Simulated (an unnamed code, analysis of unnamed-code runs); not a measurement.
## The hydrogen interstitial H_i (bond centre, by F) in K2TiF6 (P-3m1) at charge +1

Wanted: the geometry of H_i (bond centre, by F) at charge +1 in K2TiF6 (P-3m1), and the states that it brings. We take a cell of 54 host atoms with 1 H put in.

Main program and level: unnamed code; plane-wave PAW DFT, r2SCAN; relaxation and single points of a defect supercell at fixed charge in a uniform background.

### 1. Set-up

The cell holds 55 atoms: 12 K, 6 Ti, 36 F and 1 H. Its edges and angles: a = 9.876 Å, b = 9.876 Å, c = 9.207 Å, α = 90.0°, β = 90.0°, γ = 120.0°. It derives from K2TiF6 (space group P-3m1). Nearest the centre at fractional (0.667, 0.413, 0.443): H55 at 0.00 Å, F15 at 0.93 Å, Ti36 at 0.94 Å, F48 at 2.07 Å, F50 at 2.07 Å, F12 at 2.13 Å, F17 at 2.13 Å, F54 at 2.82 Å. The cell carries charge +1.

Known beforehand: the electronic dielectric constant, (2.35, 2.35, 2.30), and the static one, (9.48, 9.48, 10.72), from a response run on this crystal (DFPT, PBEsol) at that run's own cell.

The cell's shortest repeat is 9.2 Å.

### 2. Relaxing the atoms, r2SCAN

Each atom starts 0.05 Å or so off its site in a random direction: a symmetric start keeps its symmetry, and would miss off-centre moves and Jahn–Teller distortions. Forces are taken at the zone centre alone. The cell holds 1 electron fewer than the neutral one, with a uniform background that keeps it neutral on the whole.

File qp1.relax_smeared/input.yaml:

```yaml
crystal:
  lattice:
    - [8.55307385, 4.93811949, 0.0]
    - [-8.55307385, 4.93811949, 0.0]
    - [0.0, 0.0, 9.20712616]
  atoms:
    - { symbol: K, position: [0.0, 0.66666667, 0.35015226] }
    - { symbol: K, position: [0.33333333, 0.33333333, 0.35015226] }
    - { symbol: K, position: [0.66666667, 0.0, 0.35015226] }
    - { symbol: K, position: [0.0, 0.33333333, 0.14984774] }
    - { symbol: K, position: [0.33333333, 0.0, 0.14984774] }
    - { symbol: K, position: [0.66666667, 0.66666667, 0.14984774] }
    - { symbol: Ti, position: [0.0, 0.0, 0.0] }
    - { symbol: Ti, position: [0.33333333, 0.66666667, 0.0] }
    - { symbol: Ti, position: [0.66666667, 0.33333333, 0.0] }
    - { symbol: F, position: [0.15764019, 0.0, 0.38670694] }
    - { symbol: F, position: [0.49097353, 0.66666667, 0.38670694] }
    - { symbol: F, position: [0.82430686, 0.33333333, 0.38670694] }
    - { symbol: F, position: [0.0, 0.15764019, 0.38670694] }
    - { symbol: F, position: [0.33333333, 0.82430686, 0.38670694] }
    - { symbol: F, position: [0.66666667, 0.49097353, 0.38670694] }
    - { symbol: F, position: [0.17569314, 0.50902647, 0.38670694] }
    - { symbol: F, position: [0.50902647, 0.17569314, 0.38670694] }
    - { symbol: F, position: [0.84235981, 0.84235981, 0.38670694] }
    - { symbol: F, position: [0.15764019, 0.15764019, 0.11329306] }
    - { symbol: F, position: [0.49097353, 0.82430686, 0.11329306] }
    - { symbol: F, position: [0.82430686, 0.49097353, 0.11329306] }
    - { symbol: F, position: [0.17569314, 0.66666667, 0.11329306] }
    - { symbol: F, position: [0.50902647, 0.33333333, 0.11329306] }
    - { symbol: F, position: [0.84235981, 0.0, 0.11329306] }
    - { symbol: F, position: [0.0, 0.84235981, 0.11329306] }
    - { symbol: F, position: [0.33333333, 0.50902647, 0.11329306] }
    - { symbol: F, position: [0.66666667, 0.17569314, 0.11329306] }
    - { symbol: K, position: [0.0, 0.66666667, 0.85015226] }
    - { symbol: K, position: [0.33333333, 0.33333333, 0.85015226] }
    - { symbol: K, position: [0.66666667, 0.0, 0.85015226] }
    - { symbol: K, position: [0.0, 0.33333333, 0.64984774] }
    - { symbol: K, position: [0.33333333, 0.0, 0.64984774] }
    - { symbol: K, position: [0.66666667, 0.66666667, 0.64984774] }
    - { symbol: Ti, position: [0.0, 0.0, 0.5] }
    - { symbol: Ti, position: [0.33333333, 0.66666667, 0.5] }
    - { symbol: Ti, position: [0.66666667, 0.33333333, 0.5] }
    - { symbol: F, position: [0.15764019, 0.0, 0.88670694] }
    - { symbol: F, position: [0.49097353, 0.66666667, 0.88670694] }
    - { symbol: F, position: [0.82430686, 0.33333333, 0.88670694] }
    - { symbol: F, position: [0.0, 0.15764019, 0.88670694] }
    - { symbol: F, position: [0.33333333, 0.82430686, 0.88670694] }
    - { symbol: F, position: [0.66666667, 0.49097353, 0.88670694] }
    - { symbol: F, position: [0.17569314, 0.50902647, 0.88670694] }
    - { symbol: F, position: [0.50902647, 0.17569314, 0.88670694] }
    - { symbol: F, position: [0.84235981, 0.84235981, 0.88670694] }
    - { symbol: F, position: [0.15764019, 0.15764019, 0.61329306] }
    - { symbol: F, position: [0.49097353, 0.82430686, 0.61329306] }
    - { symbol: F, position: [0.82430686, 0.49097353, 0.61329306] }
    - { symbol: F, position: [0.17569314, 0.66666667, 0.61329306] }
    - { symbol: F, position: [0.50902647, 0.33333333, 0.61329306] }
    - { symbol: F, position: [0.84235981, 0.0, 0.61329306] }
    - { symbol: F, position: [0.0, 0.84235981, 0.61329306] }
    - { symbol: F, position: [0.33333333, 0.50902647, 0.61329306] }
    - { symbol: F, position: [0.66666667, 0.17569314, 0.61329306] }
    - { symbol: H, position: [0.666667, 0.412543, 0.443075] }
  host:
    repeats: [1, 1, 2]
    atoms:
      - { symbol: K, position: [0.0, 0.66666667, 0.70030452] }
      - { symbol: K, position: [0.33333333, 0.33333333, 0.70030452] }
      # ... 25 more atoms of the perfect host
total_charge: 1
basis:
  ecutwfc: 500
  xc_grid: 2
hamiltonian:
  xc: r2scan
  pseudopotentials: { kind: paw, paw: { folder: soft_1 } }
kpoints:
  mp_grid: { grid: [1, 1, 1] }
scf:
  occupations: { method: fermi_dirac, width: 0.01 }
  max_iter: 60
output:
  forces: true
  charged_corrections:
    epsilon: [2.35, 2.35, 2.3]
    static_epsilon: [9.48, 9.48, 10.72]
    defect_position: [0.666667, 0.412543, 0.443075]
relax:
  f_tol: 0.01
  max_steps: 80
  random_displacement: { amplitude: 0.05, seed: 5802 }
checkpoint:
  write: "../qp1.relax_smeared.run"
  compress: false
  write_wavefunctions: true
  write_every: 100000
```

The run is started by

```sh
$ dft run input.yaml --threads 4 --pin off --max-ram 11304MiB --backend cpu --events-out ev --progress --plain --runs-dir out
```

Numbers of over 12 decimals in the logs are rounded to 6 here.

The program printed:

```text
[... repeated set-up lines and file paths are left out, and long positions are rounded to six places ...]
Engine: dft, aarch64-unknown-linux-gnu
Pseudopotentials: kind: paw
Pseudopotential: K, paw, valence charge 9, recommended cutoff 500 eV (meta_gga), soft_1/K.paw
Pseudopotential: Ti, paw, valence charge 12, recommended cutoff 500 eV (meta_gga), soft_1/Ti.paw
Pseudopotential: F, paw, valence charge 7, recommended cutoff 500 eV (meta_gga), soft_1/F.paw
Pseudopotential: H, paw, valence charge 1, recommended cutoff 500 eV (meta_gga), soft_1/H.paw
Functional definition: r2SCAN
  parameter k0 = 0.174
  parameter k1 = 0.065
  parameter a1 = 4.9479
  exchange = r2scan_x(k0 = k0, k1 = k1, a1 = a1)
  correlation = r2scan_c
Crystal: 55 atoms, lattice volume = 777.746 Å³
Basis set: ecut = 500 eV, 19761 PW (Γ), exchange–correlation on 150×150×144 points (8 copies of the dense FFT grid, shifted against one another)
Bands: 271, of which v1, the nominal top of the filled ones, is band 216 counted from 1 (215 counted from 0)
Symmetry: 1 space group operations
k-points: 1
Non-local potential: K, projectors of the file, l = 0: 3, l = 1: 2, l = 2: 2
Non-local potential: Ti, projectors of the file, l = 0: 3, l = 1: 2, l = 2: 3, l = 3: 1
Non-local potential: F, projectors of the file, l = 0: 2, l = 1: 2, l = 2: 1
Non-local potential: H, projectors of the file, l = 0: 2, l = 1: 1
PAW form: soft (Blöchl's): semilocal exchange-correlation on the pseudo side does not see the compensation charge
PAW frozen core: K, regenerated for the run's functional (the file was generated under x = pbe(κ = 0.804, μ = 0.219515), c = pbe(β = 0.066725))
PAW frozen core: Ti, regenerated for the run's functional (the file was generated under x = pbe(κ = 0.804, μ = 0.219515), c = pbe(β = 0.066725))
PAW frozen core: F, regenerated for the run's functional (the file was generated under x = pbe(κ = 0.804, μ = 0.219515), c = pbe(β = 0.066725))
PAW one-centre angular grid: K, 302 points (default); XC on 160 Gauss nodes
PAW one-centre angular grid: Ti, 590 points (default); XC on 160 Gauss nodes
PAW one-centre angular grid: F, 302 points (default); XC on 160 Gauss nodes
PAW one-centre angular grid: H, 302 points (default); XC on 160 Gauss nodes
Initial density: superposition of atomic densities (chi_scale 0.1, normalization cell, long waves kept (reshape's long-wave potential 0.07 eV rms))
Initial wavefunctions: pseudopotential atomic-orbital guess
Functional: x = r2scan, c = r2scan; τ floored in thin density (d = 2e-4 eV/Å³)
SCF iter   1: F=—  HF=-62808.059959 eV  |F-HF|=—  |Δ(HF+E_count)|=         —  Δρ=1.30e-1  dr2=1.41e2  dr2_τ=3.93e0  ethr=3.10e-3  ⟨swp⟩=6.0  Hψ=1166  notcnv=0  defer=24
preconditioner: auto → Resta (q_TF=auto, 2.474 Å⁻¹)  ε∞=4.0  [insulator: Δε(μ)=0.563 eV  Ē_g=14.520 eV  σ=0.010 eV  W_gap=1.00  n_scr=198 (ndim 8)  ℏωp=25.3 eV  f_vac=0.000  D(μ)=0.00/eV (n_scr^D=0)  ε∞_Penn≈4.0]
SCF iter   2: F=—  HF=-62790.070133 eV  |F-HF|=—  |Δ(HF+E_count)|=    1.80e1  Δρ=7.46e-2  dr2=5.08e1  dr2_τ=4.88e0  ethr=3.10e-3  ⟨swp⟩=5.0  Hψ=757  notcnv=0  defer=39
SCF iter   3: F=—  HF=-62779.991082 eV  |F-HF|=—  |Δ(HF+E_count)|=    1.01e1  Δρ=2.88e-2  dr2=1.19e1  dr2_τ=2.04e-1  ethr=3.10e-3  ⟨swp⟩=5.0  Hψ=552  notcnv=0  defer=49
SCF iter   4: F=—  HF=-62780.266643 eV  |F-HF|=—  |Δ(HF+E_count)|=   2.76e-1  Δρ=1.15e-1  dr2=1.92e2  dr2_τ=5.40e0  ethr=2.75e-3  ⟨swp⟩=4.0  Hψ=538  notcnv=0  defer=51  recentre
SCF iter   5: F=—  HF=-62777.350941 eV  |F-HF|=—  |Δ(HF+E_count)|=    2.92e0  Δρ=1.40e-2  dr2=2.72e0  dr2_τ=7.40e-2  ethr=2.75e-3  ⟨swp⟩=4.0  Hψ=542  notcnv=0  defer=48
SCF iter   6: F=—  HF=-62776.657458 eV  |F-HF|=—  |Δ(HF+E_count)|=   6.93e-1  Δρ=6.87e-3  dr2=8.62e-1  dr2_τ=1.94e-2  ethr=6.30e-4  ⟨swp⟩=3.0  Hψ=461  notcnv=0  defer=51
SCF iter   7: F=—  HF=-62776.591180 eV  |F-HF|=—  |Δ(HF+E_count)|=   6.63e-2  Δρ=6.81e-3  dr2=6.97e-1  dr2_τ=1.90e-2  ethr=2.00e-4  ⟨swp⟩=2.0  Hψ=366  notcnv=0  defer=51
SCF iter   8: F=—  HF=-62776.544252 eV  |F-HF|=—  |Δ(HF+E_count)|=   4.69e-2  Δρ=5.57e-3  dr2=5.10e-1  dr2_τ=1.17e-2  ethr=1.61e-4  ⟨swp⟩=2.0  Hψ=316  notcnv=0  defer=51
SCF iter   9: F=—  HF=-62776.495070 eV  |F-HF|=—  |Δ(HF+E_count)|=   4.92e-2  Δρ=4.23e-3  dr2=3.13e-1  dr2_τ=6.31e-3  ethr=1.18e-4  ⟨swp⟩=2.0  Hψ=329  notcnv=0  defer=51
SCF iter  10: F=—  HF=-62776.468319 eV  |F-HF|=—  |Δ(HF+E_count)|=   2.68e-2  Δρ=3.67e-3  dr2=2.42e-1  dr2_τ=4.89e-3  ethr=7.26e-5  ⟨swp⟩=2.0  Hψ=224  notcnv=0  defer=51
SCF iter  11: F=—  HF=-62776.403151 eV  |F-HF|=—  |Δ(HF+E_count)|=   6.52e-2  Δρ=1.40e-3  dr2=4.22e-2  dr2_τ=7.10e-4  ethr=5.60e-5  ⟨swp⟩=3.0  Hψ=530  notcnv=0  defer=51
SCF iter  12: F=—  HF=-62776.387975 eV  |F-HF|=—  |Δ(HF+E_count)|=   1.52e-2  Δρ=3.67e-4  dr2=1.44e-3  dr2_τ=1.11e-4  ethr=9.76e-6  ⟨swp⟩=3.0  Hψ=444  notcnv=0  defer=51
SCF iter  13: F=—  HF=-62776.389806 eV  |F-HF|=—  |Δ(HF+E_count)|=   1.83e-3  Δρ=1.71e-4  dr2=1.91e-4  dr2_τ=1.68e-5  ethr=3.34e-7  ⟨swp⟩=2.0  Hψ=491  notcnv=0  defer=51
SCF iter  14: F=—  HF=-62776.389824 eV  |F-HF|=—  |Δ(HF+E_count)|=   1.76e-5  Δρ=9.47e-5  dr2=5.93e-5  dr2_τ=4.61e-6  ethr=4.42e-8  ⟨swp⟩=2.0  Hψ=403  notcnv=0  defer=51
SCF iter  15: F=—  HF=-62776.389827 eV  |F-HF|=—  |Δ(HF+E_count)|=   2.99e-6  Δρ=3.82e-5  dr2=1.25e-5  dr2_τ=8.26e-7  ethr=1.37e-8  ⟨swp⟩=2.0  Hψ=396  notcnv=0  defer=51
SCF iter  16: F=-62776.389826 eV  HF=-62776.389826 eV  |F-HF|=2.11e-7  |Δ(HF+E_count)|=   2.90e-7  Δρ=1.36e-5  dr2=1.32e-6  dr2_τ=1.38e-7  ethr=5.79e-10  ⟨swp⟩=3.0  Hψ=920  notcnv=0
SCF 1 converged in 16 iterations: F = -62776.389826 eV  dr2 = 1.32e-6
  greatest PAW one-centre occupation: 1.000 electrons in one spin orbital (limit 2), on the Ti atom at site 35 (counted from 0), in its partial waves of l = 1
relax step   1: F+E_penalty+E_count = -62776.38982621 eV  Δ(F+E_penalty+E_count) = +0.000e0 eV  max|allowed force component| = 3.991e1 eV/Å  Δτ_max = 0.0000 Å  (16 SCF iters, dr2 threshold 2.50e-6 eV, accepted)
[... the SCF cycles and remarks between the steps are left out from here to the last step ...]
relax step   2: F+E_penalty+E_count = -62786.09447932 eV  Δ(F+E_penalty+E_count) = -9.705e0 eV  max|allowed force component| = 1.578e1 eV/Å  Δτ_max = 0.1950 Å  (8 SCF iters, dr2 threshold 1.00e-4 eV, accepted)
relax step   3: F+E_penalty+E_count = -62789.89528044 eV  Δ(F+E_penalty+E_count) = -3.801e0 eV  max|allowed force component| = 6.585e0 eV/Å  Δτ_max = 0.1684 Å  (7 SCF iters, dr2 threshold 1.00e-4 eV, accepted)
[...]
relax step   9: F+E_penalty+E_count = -62793.72905682 eV  Δ(F+E_penalty+E_count) = -2.558e-1 eV  max|allowed force component| = 1.696e0 eV/Å  Δτ_max = 0.1952 Å  (6 SCF iters, dr2 threshold 1.00e-4 eV, accepted)
relax step  10: F+E_penalty+E_count = -62793.94227544 eV  Δ(F+E_penalty+E_count) = -2.132e-1 eV  max|allowed force component| = 1.727e0 eV/Å  Δτ_max = 0.2000 Å  (6 SCF iters, dr2 threshold 1.00e-4 eV, accepted)
relax step  11: F+E_penalty+E_count = -62794.20739526 eV  Δ(F+E_penalty+E_count) = -2.651e-1 eV  max|allowed force component| = 9.362e-1 eV/Å  Δτ_max = 0.1949 Å  (7 SCF iters, dr2 threshold 1.00e-4 eV, accepted)
relax step  12: F+E_penalty+E_count = -62794.47364292 eV  Δ(F+E_penalty+E_count) = -2.662e-1 eV  max|allowed force component| = 4.275e-1 eV/Å  Δτ_max = 0.1944 Å  (7 SCF iters, dr2 threshold 1.00e-4 eV, accepted)
relax step  13: F+E_penalty+E_count = -62794.51303654 eV  Δ(F+E_penalty+E_count) = -3.939e-2 eV  max|allowed force component| = 4.573e-1 eV/Å  Δτ_max = 0.0997 Å  (7 SCF iters, dr2 threshold 3.81e-5 eV, accepted)
relax step  14: F+E_penalty+E_count = -62794.45642174 eV  Δ(F+E_penalty+E_count) = +5.661e-2 eV  max|allowed force component| = 5.654e-1 eV/Å  Δτ_max = 0.0986 Å  (7 SCF iters, dr2 threshold 4.36e-5 eV, rejected (line search))
relax step  15: F+E_penalty+E_count = -62794.54051952 eV  Δ(F+E_penalty+E_count) = -2.748e-2 eV  max|allowed force component| = 6.600e-2 eV/Å  Δτ_max = 0.0293 Å  (10 SCF iters, accepted)
relax step  16: F+E_penalty+E_count = -62794.54425514 eV  Δ(F+E_penalty+E_count) = -3.736e-3 eV  max|allowed force component| = 1.871e-2 eV/Å  Δτ_max = 0.0325 Å  (8 SCF iters, dr2 threshold 2.72e-7 eV, accepted)
SCF iter   1: F=—  HF=-62794.537379 eV  |F-HF|=—  |Δ(HF+E_count)|=         —  Δρ=5.15e-4  dr2=1.21e-3  dr2_τ=2.34e-2  ethr=3.91e-6  ⟨swp⟩=5.0  Hψ=749  notcnv=0  defer=48
SCF iter   2: F=—  HF=-62794.542762 eV  |F-HF|=—  |Δ(HF+E_count)|=   5.38e-3  Δρ=2.33e-4  dr2=2.46e-4  dr2_τ=3.65e-5  ethr=2.81e-7  ⟨swp⟩=2.0  Hψ=534  notcnv=0  defer=49
SCF iter   3: F=—  HF=-62794.542742 eV  |F-HF|=—  |Δ(HF+E_count)|=   2.09e-5  Δρ=7.90e-5  dr2=3.49e-5  dr2_τ=4.71e-6  ethr=5.70e-8  ⟨swp⟩=2.0  Hψ=407  notcnv=0  defer=49
SCF iter   4: F=—  HF=-62794.544483 eV  |F-HF|=—  |Δ(HF+E_count)|=   1.74e-3  Δρ=3.18e-5  dr2=5.94e-6  dr2_τ=5.96e-7  ethr=8.07e-9  ⟨swp⟩=2.0  Hψ=400  notcnv=0  defer=49
SCF iter   5: F=—  HF=-62794.544484 eV  |F-HF|=—  |Δ(HF+E_count)|=   9.69e-7  Δρ=1.26e-5  dr2=1.23e-6  dr2_τ=1.17e-7  ethr=1.38e-9  ⟨swp⟩=2.0  Hψ=430  notcnv=0  defer=49
SCF iter   6: F=—  HF=-62794.544484 eV  |F-HF|=—  |Δ(HF+E_count)|=   3.67e-8  Δρ=7.11e-6  dr2=3.09e-7  dr2_τ=2.83e-8  ethr=2.86e-10  ⟨swp⟩=2.0  Hψ=432  notcnv=0  defer=49
SCF iter   7: F=-62794.544484 eV  HF=-62794.544484 eV  |F-HF|=4.73e-10  |Δ(HF+E_count)|=   1.93e-8  Δρ=2.64e-6  dr2=3.83e-8  dr2_τ=4.08e-9  ethr=2.31e-11  ⟨swp⟩=4.0  Hψ=814  notcnv=0
SCF 17 converged in 7 iterations: F = -62794.544484 eV  dr2 = 3.83e-8
relax step  17: F+E_penalty+E_count = -62794.54448417 eV  Δ(F+E_penalty+E_count) = -2.290e-4 eV  max|allowed force component| = 3.652e-3 eV/Å  Δτ_max = 0.0089 Å  (7 SCF iters, accepted)
NSCF: frozen V_eff on 1 k-points
the band table was solved once a step of the walk had ended and its energy, with any forces and stress, was formed, with the checks that follow a solve (1039 applications of the Hamiltonian). They found nothing against the state; [...]
iter 1 solved again at ethr=8.85e-12 eV; its pass at ethr=3.10e-3 eV (dr2=3.83e-8 eV) is discarded
SCF iter   1: F=—  HF=-62794.544484 eV  |F-HF|=—  |Δ(HF+E_count)|=         —  Δρ=2.64e-6  dr2=3.83e-8  dr2_τ=4.08e-9  ethr=8.85e-12  ⟨swp⟩=1.0  Hψ=753  notcnv=0
SCF iter   2: F=-62794.544484 eV  HF=-62794.544484 eV  |F-HF|=1.62e-9  |Δ(HF+E_count)|=   6.00e-9  Δρ=1.48e-6  dr2=1.45e-8  dr2_τ=1.41e-9  ethr=8.85e-12  ⟨swp⟩=3.0  Hψ=679  notcnv=0
SCF 18 converged in 2 iterations: F = -62794.544484 eV  dr2 = 1.45e-8
NSCF: frozen V_eff on 1 k-points
the band table was solved once a step of the walk had ended and its energy, with any forces and stress, was formed, with the checks that follow a solve (828 applications of the Hamiltonian). They found nothing against the state; [...]
SCF converged after 2 iterations
Free energy (F): -62794.544484 eV
Harris-Foulkes:  -62794.544484 eV  (|F-HF|=1.62e-9)
Internal energy: -62794.544484 eV  (E = F + TS)
E sigma→0 (E₀):  -62794.544484 eV
Fermi energy:    3.791810 eV
--- Per-component energies (eV) ---
  E_band       = -4431.140103
  E_kinetic    = 11898.267321
  E_local      = -36860.502888  (includes V_loc(G=0)·N_el)
  E_nonlocal   = 3594.215003
  E_hartree    = 13903.959225
  E_xc         = -5054.140951
  E_vxc        = -7278.003465  (∫ρ·V_xc dr)
  E_paw        = -23204.255145  (= ΣΔE_a)
  E_vpaw       = -4092.562845  (= ΣTr[D̂ρ^β])
  E_aug_tail   = 0.010030  (compensation charges beyond the density's cutoff)
  E_vtau       = 499.518255  (kinetic-family band-sum trace: ∫τ·v_τ [+ j·A + Jᵃ·Aᵃ] dr)
  E_ewald      = -27067.092017
  E_core_change = -5.005063  (= ΣΔE_core)
  E_smearing   = -0.000000  (= −TS)
  E_closure    = 0.000000  (closes the sum)
  E_deformation_potential = 13.363443  (in the stress; not in F)
  Σ components = -62794.544484   (vs F -62794.544484, Δ=0.00e0)
--- Forces (eV/Å), atoms counted from 1 ---
  atom   1  K     -0.00037987    -0.00126433     0.00023214
  atom   2  K     -0.00070398    -0.00018135    -0.00004112
  [... 9 atoms left out ...]
  atom  12  F      0.00023451    -0.00063726    -0.00068903
  [... 2 atoms left out ...]
  atom  15  F      0.00034280     0.00035722    -0.00117046
  [... 1 atom left out ...]
  atom  17  F     -0.00063935     0.00100897    -0.00091550
  [... 18 atoms left out ...]
  atom  36  Ti     0.00079840     0.00027678     0.00336385
  [... 11 atoms left out ...]
  atom  48  F     -0.00009533     0.00055241     0.00065501
  [... 1 atom left out ...]
  atom  50  F      0.00077725     0.00011906    -0.00053368
  [... 3 atoms left out ...]
  atom  54  F     -0.00184944     0.00046744    -0.00141053
  atom  55  H      0.00007330     0.00107825    -0.00047100
  max |Σ_I F_I| component: 4.39e-3 eV/Å
--- Charged-cell corrections in eV (Makov–Payne, q = +1.000 e, ε = [9.480, 9.480, 10.720]) ---
  F (periodic)     = -62794.544484  (uncorrected; the corrections below are reported, never added to it)
  E_corr1          = +0.226522  (monopole, q²α_M/2ε̄L, of the cell on which ε is isotropic)
  F Makov-Payne    = -62794.317962  (F + E_corr1; no measured alignment; for a localised charge, not one spread in a band: unchecked)
  no potential alignment in this run, which stands beside a crystal: run the host's input off dft write-host-input, and read the two finished runs by dft place-levels (neither reads a slab, a wire or a sheet, whose cell leaves a vacuum)
--- Band table (eV) ---
  k-point 0: bands = ["-56.4937", "-56.4924", "-55.9845", "-55.9843", [... 263 left out ...] "13.6934", "13.7335", "13.7580", "13.7942"]
--- Relaxed structure (17 steps of the walk, 16 accepted, 0 SCFs on fresh bases) ---
  F+E_penalty+E_count = -62794.54448417 eV   max|allowed force component| = 3.652e-3 eV/Å
  atoms:
    - { symbol: K, position: [0.019712, 0.681733, 0.364945] }
    - { symbol: K, position: [0.327730, 0.330785, 0.352414] }
    [... 9 atoms left out ...]
    - { symbol: F, position: [0.823434, 0.323441, 0.395302] }
    [... 2 atoms left out ...]
    - { symbol: F, position: [0.678010, 0.478668, 0.358342] }
    [... 1 atom left out ...]
    - { symbol: F, position: [0.513316, 0.168651, 0.398665] }
    [... 18 atoms left out ...]
    - { symbol: Ti, position: [0.669569, 0.321767, 0.512789] }
    [... 11 atoms left out ...]
    - { symbol: F, position: [0.824355, 0.496360, 0.607825] }
    [... 1 atom left out ...]
    - { symbol: F, position: [0.518526, 0.351044, 0.601781] }
    [... 3 atoms left out ...]
    - { symbol: F, position: [0.671412, 0.178840, 0.634256] }
    - { symbol: H, position: [0.733879, 0.469735, 0.253506] }
```

It took 3.1 min on 4 threads of Arm Neoverse V1, shared host; peak memory 1.3 GiB.

The steps of the relaxation:

| step | energy less that of the first step (eV) | largest force component (eV/Å) |
| --- | --- | --- |
| 1 | 0.0000 | 39.9142 |
| 2 | -9.7047 | 15.7847 |
| 3 | -13.5055 | 6.5847 |
| 4 | -15.5085 | 1.8680 |
| 5 | -16.3236 | 1.6027 |
| 6 | -16.5946 | 1.2466 |
| 7 | -16.8248 | 1.8474 |
| 8 | -17.0834 | 2.0296 |
| 9 | -17.3392 | 1.6958 |
| 10 | -17.5524 | 1.7266 |
| 11 | -17.8176 | 0.9362 |
| 12 | -18.0838 | 0.4275 |
| 13 | -18.1232 | 0.4573 |
| 14 | -18.0666 | 0.5654 |
| 15 | -18.1507 | 0.0660 |
| 16 | -18.1544 | 0.0187 |
| 17 | -18.1547 | 0.0037 |

Relaxation step 14 was tried and not accepted.

The atoms that moved most (Å, from the sites as typed, ahead of the random displacement, the mean shift of all atoms taken out):

| atom | dx | dy | dz | length |
| --- | --- | --- | --- | --- |
| H55 | 0.086 | 0.613 | -1.743 | 1.850 |
| F21 | -0.114 | -0.187 | 0.327 | 0.393 |
| F15 | 0.203 | -0.006 | -0.259 | 0.329 |
| F39 | -0.094 | 0.123 | 0.172 | 0.231 |
| K1 | 0.041 | 0.170 | 0.138 | 0.223 |
| K6 | -0.181 | 0.044 | -0.075 | 0.200 |
| F54 | 0.014 | 0.037 | 0.195 | 0.199 |
| F50 | -0.069 | 0.133 | -0.104 | 0.182 |

The largest force component ends at 0.0037 eV/Å, within the tolerance of 0.01 eV/Å. The energy fell by 18.15 eV, counted from the randomly displaced start.

Neighbours of H55 at the end:

| atom | distance (Å) |
| --- | --- |
| F15 | 1.137 |
| F21 | 1.138 |
| F23 | 2.419 |
| F12 | 2.419 |
| Ti36 | 2.704 |
| Ti9 | 2.704 |
| K6 | 2.737 |
| K1 | 2.738 |

Among the atoms that came to bonding distance: F21–H55 1.14 Å (from 3.32).

[end of part 1 of 2]

[Logs are printed without paths, hosts, clocks, repeated set-up lines and the standing remarks that a program may print on its own settings, such as how far it seeks lower states.]

[Hosts, paths, dates, database ids (printed as entryN), source tags and the programs' standing remarks are cut or masked in the printed files.]

[A defect's name tells the site on which it was built; relaxed atoms can leave that site.]

[For some hosts the program warned that the k-mesh of the response run may be too coarse for force constants and the static dielectric constant; such warnings are not shown here.]
